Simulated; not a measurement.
**Cost against accuracy in the optics of Bi2Se2S (model structure)**

Aim: to see which settings the spectrum of Bi2Se2S (model structure) depends on, and what each costs. The structure is a model built here, which may or may not match a known phase.

Method: DFT, PBE, plane-wave PAW, default files, scalar-relativistic, independent-particle optical response without local fields.

This is a report of a sequence of runs, with most program output left out.

## (1) The starting structure

The cell holds 5 atoms: 2 Bi, 2 Se and 1 S. Cell: a = 4.110 Å, b = 4.110 Å, c = 37.740 Å, α = 90.0°, β = 90.0°, γ = 60.0°. All Te replaced by Se in a single layer of Bi2Te2S. Vacuum lies along c. The height across the vacuum is the one that the program set for its solve, not the one typed.

## (2) Relaxation

Spectra hang on bond lengths, so the cell is first brought to its minimum.

This step: DFT, PBE, plane-wave PAW, default files, scalar-relativistic, relaxation.

Contents of input.yaml:

```yaml
crystal:
  lattice:
    - [4.11021548, 0.0, 0.0]
    - [2.05510774, 3.55955102, 0.0]
    - [0.0, 0.0, 23.32046543]
  atoms:
    - { symbol: Bi, position: [0.66666667, 0.66666667, 0.57708909] }
    - { symbol: Bi, position: [0.33333333, 0.33333333, 0.40385224] }
    - { symbol: Se, position: [0.0, 0.0, 0.48810019] }
    - { symbol: Se, position: [0.33333333, 0.33333333, 0.64944215] }
    - { symbol: S, position: [0.66666667, 0.66666667, 0.35055785] }
  periodic: [true, true, false]
kpoints:
  mp_grid: { grid: [8, 8, 1] }
scf:
  occupations: { method: fermi_dirac, width: 0.05 }
hamiltonian:
  xc: pbe
  pseudopotentials: { kind: paw }
output:
  forces: true
  stress: true
relax:
  f_tol: 0.02
  max_steps: 50
  cell: {}
```

Launch:

```bash
$ dft run input.yaml --threads 4 --pin off --max-ram 8192MiB --backend cpu --events-out ev --progress --plain --runs-dir out
```

It took 28 s on 4 threads of Intel Xeon Platinum 8375C at 2.90GHz (Ice Lake), shared host; peak memory 1 GiB; 1.7 min of CPU time.

With the open boundary the program solves in a cell lengthened to 37.7 Å along the normal; volumes below are of that cell.

Step by step:

```csv
step,energy less that of the first step (eV),largest force component (eV/Å),volume (Å³)
1,0.0000,0.9064,552.16
2,0.0520,1.2006,560.94
3,-0.1169,0.0750,559.76
4,-0.1178,0.0140,561.36
5*,-0.1181,0.0140,561.36
```

Relaxation steps marked * repeat the geometry before them on a plane-wave basis chosen anew for their cell, so energy and pressure can jump there. Relaxation step 2 was tried and not accepted.

Forces are held to the 6 operations that the run works with; a distortion that breaks them can't arise in this run.

```csv
cell as run,before,after,change
a (Å),4.110,4.144,+0.8 %
b (Å),4.110,4.144,+0.8 %
```

The atoms that moved most (Å, along periodic axes as changes of fractional coordinates times the final cell, across vacuum about the mean position):

```csv
atom,dx,dy,dz,length
Se4,0.000,0.000,-0.113,0.113
Se3,0.000,0.000,0.094,0.094
Bi2,0.000,0.000,0.083,0.083
S5,0.000,0.000,-0.053,0.053
Bi1,0.000,0.000,-0.011,0.011
```

The relaxation ends with a largest force component of 0.014 eV/Å.

## (3) Spectrum

The spectrum is a sum over vertical transitions between filled and empty bands at the fixed density, so many empty bands are needed.

This step: DFT, PBE, plane-wave PAW, default files, scalar-relativistic, independent-particle optical response without local fields.

Contents of input.yaml:

```yaml
crystal:
  lattice:
    - [4.1443287752, 0.0, 0.0]
    - [2.0721643876, 3.589094001, 0.0]
    - [0.0, 0.0, 37.7402419714]
  atoms:
    - { symbol: Bi, position: [0.6666666667, 0.6666666667, 0.3563072874] }
    - { symbol: Bi, position: [0.3333333333, 0.3333333333, 0.2517539912] }
    - { symbol: Se, position: [0.0, 0.0, 0.3040853255] }
    - { symbol: Se, position: [0.3333333333, 0.3333333333, 0.3982990085] }
    - { symbol: S, position: [0.6666666667, 0.6666666667, 0.2152255121] }
  periodic: [true, true, false]
kpoints:
  mp_grid: { grid: [8, 8, 1] }
scf:
  occupations: { method: fixed }
hamiltonian:
  xc: pbe
  pseudopotentials: { kind: paw }
output:
  optics:
    e_range: [0, 20]
    de: 0.05
    sigma: 0.1
    nscf_kmesh: { grid: [12, 12, 1] }
    bands: { spectra_wanted_up_to: 20 }
```

The job ended after 2.9 min (4 threads; peak memory 2.9 GiB).

Numbers from this step:

```
static polarisability along x                         : 13.10 Å
onset (0.5 % absorbance, or the direct gap if higher) : 1.431 eV
strongest absorbance peak                             : 2.496 eV
peak absorbance                                       : 37.09 %
least direct gap on the mesh                          : 1.412 eV
bands summed                                          : 192
spectra valid up to                                   : 29.32 eV
program's estimate of the k-sum error in Im epsilon   : 0.04 %
electrons in the f-sum                                : 44.82
```

The absorbance of the free sheet, E ∥ x or y has structure finer than the step of the table below, so its rows give means over 1 eV, whole bins alone (the curve runs from 0 to 20 eV). Peaks (eV: height): 2.5: 37.1, 7.6: 18.1.

Table of absorbance of the free sheet, E ∥ x or y by photon energy; means over each step:

```csv
photon energy (eV),"absorbance of the free sheet, E ∥ x or y (%)"
1,0.0907
2,16.2
3,28.1
4,17.1
5,6.77
6,9.24
7,9.80
8,14.4
9,10.6
10,8.34
11,8.16
12,7.52
13,5.51
14,4.80
15,4.40
16,4.25
17,3.17
18,2.44
19,1.98
```

## (4) Coarser mesh, 6×6×1

The spectrum is a sum over the zone, so the mesh is the first thing to converge.

input.yaml: that of step 3 with these lines changed.

```diff
@@ -24,3 +24,3 @@
     sigma: 0.1
-    nscf_kmesh: { grid: [12, 12, 1] }
+    nscf_kmesh: { grid: [6, 6, 1] }
     bands: { spectra_wanted_up_to: 20 }
```

Run time: 68 s. Hardware: 4 threads; peak memory 2.6 GiB; 4.2 min of CPU time.

This step gave:

```
onset (0.5 % absorbance, or the direct gap if higher) : 1.430 eV
peak absorbance                                       : 37.07 %
spectra valid up to                                   : 29.38 eV
program's estimate of the k-sum error in Im epsilon   : 0.12 %
electrons in the f-sum                                : 44.90
```

The runs together. Table of absorbance of the free sheet by photon energy; read off at these points:

```csv
photon energy (eV),base run (%),"coarser mesh, 6×6×1 (%)"
1.00,0,0
1.50,1.76,1.78
2.00,13.9,13.8
2.50,37.1,37.1
3.00,27.9,27.9
3.50,21.8,21.8
4.00,21.3,21.3
4.50,9.26,9.27
5.00,6.44,6.45
5.50,6.24,6.24
6.00,10.2,10.2
6.10,11.1,11.1
6.50,9.23,9.21
7.00,9.81,9.80
7.50,16.4,16.4
7.60,18.1,18.0
8.00,13.3,13.3
8.50,11.2,11.2
9.00,10.2,10.2
9.50,9.08,9.08
10.00,7.85,7.86
10.50,8.08,8.07
11.00,8.36,8.37
11.50,8.76,8.74
12.00,7.07,7.07
12.50,6.79,6.79
13.00,5.40,5.40
13.50,4.38,4.39
14.00,4.95,4.95
14.50,5.30,5.31
15.00,4.43,4.43
15.50,3.56,3.56
16.00,4.25,4.25
16.50,4.65,4.64
17.00,2.86,2.86
17.50,2.51,2.51
18.00,2.40,2.40
18.50,2.45,2.44
19.00,1.91,1.91
19.50,1.67,1.68
20.00,1.58,1.57
```

The static polarisability stays at 13.1 Å, the least direct gap stays at 1.41 eV, the onset stays at 1.43 eV and the strongest peak stays at 2.50 eV, in 39 % of the base run's time.

## (5) Uniaxial strain, x -4.0 %

Deforming the cell changes overlaps and with them gaps and oscillator strengths.

input.yaml: that of step 4 with these lines changed.

```diff
@@ -2,4 +2,4 @@
   lattice:
-    - [4.1443287752, 0.0, 0.0]
-    - [2.0721643876, 3.589094001, 0.0]
+    - [3.9785556242, 0.0, 0.0]
+    - [1.9892778121, 3.589094001, 0.0]
     - [0.0, 0.0, 37.7402419714]
@@ -24,3 +24,3 @@
     sigma: 0.1
-    nscf_kmesh: { grid: [6, 6, 1] }
+    nscf_kmesh: { grid: [12, 12, 1] }
     bands: { spectra_wanted_up_to: 20 }
```

It took 5.5 min on 4 threads; peak memory 3.6 GiB.

Read-outs, printed or worked out from the files:

```
static polarisability along x                         : 12.63 Å
onset (0.5 % absorbance, or the direct gap if higher) : 1.413 eV
strongest absorbance peak                             : 2.579 eV
peak absorbance                                       : 37.33 %
least direct gap on the mesh                          : 1.413 eV
bands summed                                          : 188
spectra valid up to                                   : 29.30 eV
```

The atoms keep their fractional positions in the strained cell; they aren't relaxed.

The static polarisability goes from 13.1 to 12.6 Å, the least direct gap stays at 1.41 eV, the onset goes from 1.43 to 1.41 eV and the strongest peak goes from 2.50 to 2.58 eV, at 1.9 times the base run's time.

## (6) The ladder

Times are for 4 threads of Intel Xeon Platinum 8375C at 2.90GHz (Ice Lake), shared host. Results by setting:

```csv
no.,run,static polarisability along x (Å),strongest absorbance peak (eV),"onset (0.5 % absorbance, or the direct gap if higher) (eV)",least direct gap on the mesh (eV),time,memory (GiB)
1,spectrum,13.10,2.496,1.431,1.412,2.9 min,2.9
2,"coarser mesh, 6×6×1",13.10,2.496,1.430,1.412,68 s,2.6
3,"uniaxial strain, x -4.0 %",12.63,2.579,1.413,1.413,5.5 min,3.6
```

## (7) Outcome

```json
{
  "static polarisability along x": "13.1 Å",
  "onset (0.5 % absorbance, or the direct gap if higher)": "1.43 eV",
  "strongest absorbance peak": "2.50 eV",
  "peak absorbance": "37.1 %"
}
```

In words: The static polarisability moves most in “uniaxial strain, x -4.0 %” (-4 %). It changes by under 1 % in “coarser mesh, 6×6×1”. In the base run the highest peak of the absorbance is 37.1 % of normally incident light, at 2.50 eV (E ∥ x, up to 20 eV). Across the runs of step 6 the static polarisability along x runs from 12.6 Å (uniaxial strain, x -4.0 %) to 13.1 Å (spectrum), while the wall time spans a factor of 4.9. Excitons and phonon-assisted transitions are missing, and so are local fields; PBE gaps are as a rule too small, which pulls the onset down and the polarisability up, while the missing spin-orbit coupling works the other way with such heavy atoms. In the base run ε includes the program's bounded estimate of what the bands above those summed add. Spin-orbit coupling is left out although heavy atoms are present. In the base run the cell is 37.7 Å high, and the in-plane polarisability is (ε − 1) times that height over 4π; a run in another cell uses its own height.

[Logs are printed without paths, hosts, clocks, repeated set-up lines and the standing remarks that a program may print on its own settings, such as how far it seeks lower states.]

[Hosts, paths, dates, database ids (printed as entryN), source tags and the programs' standing remarks are cut or masked in the printed files.]
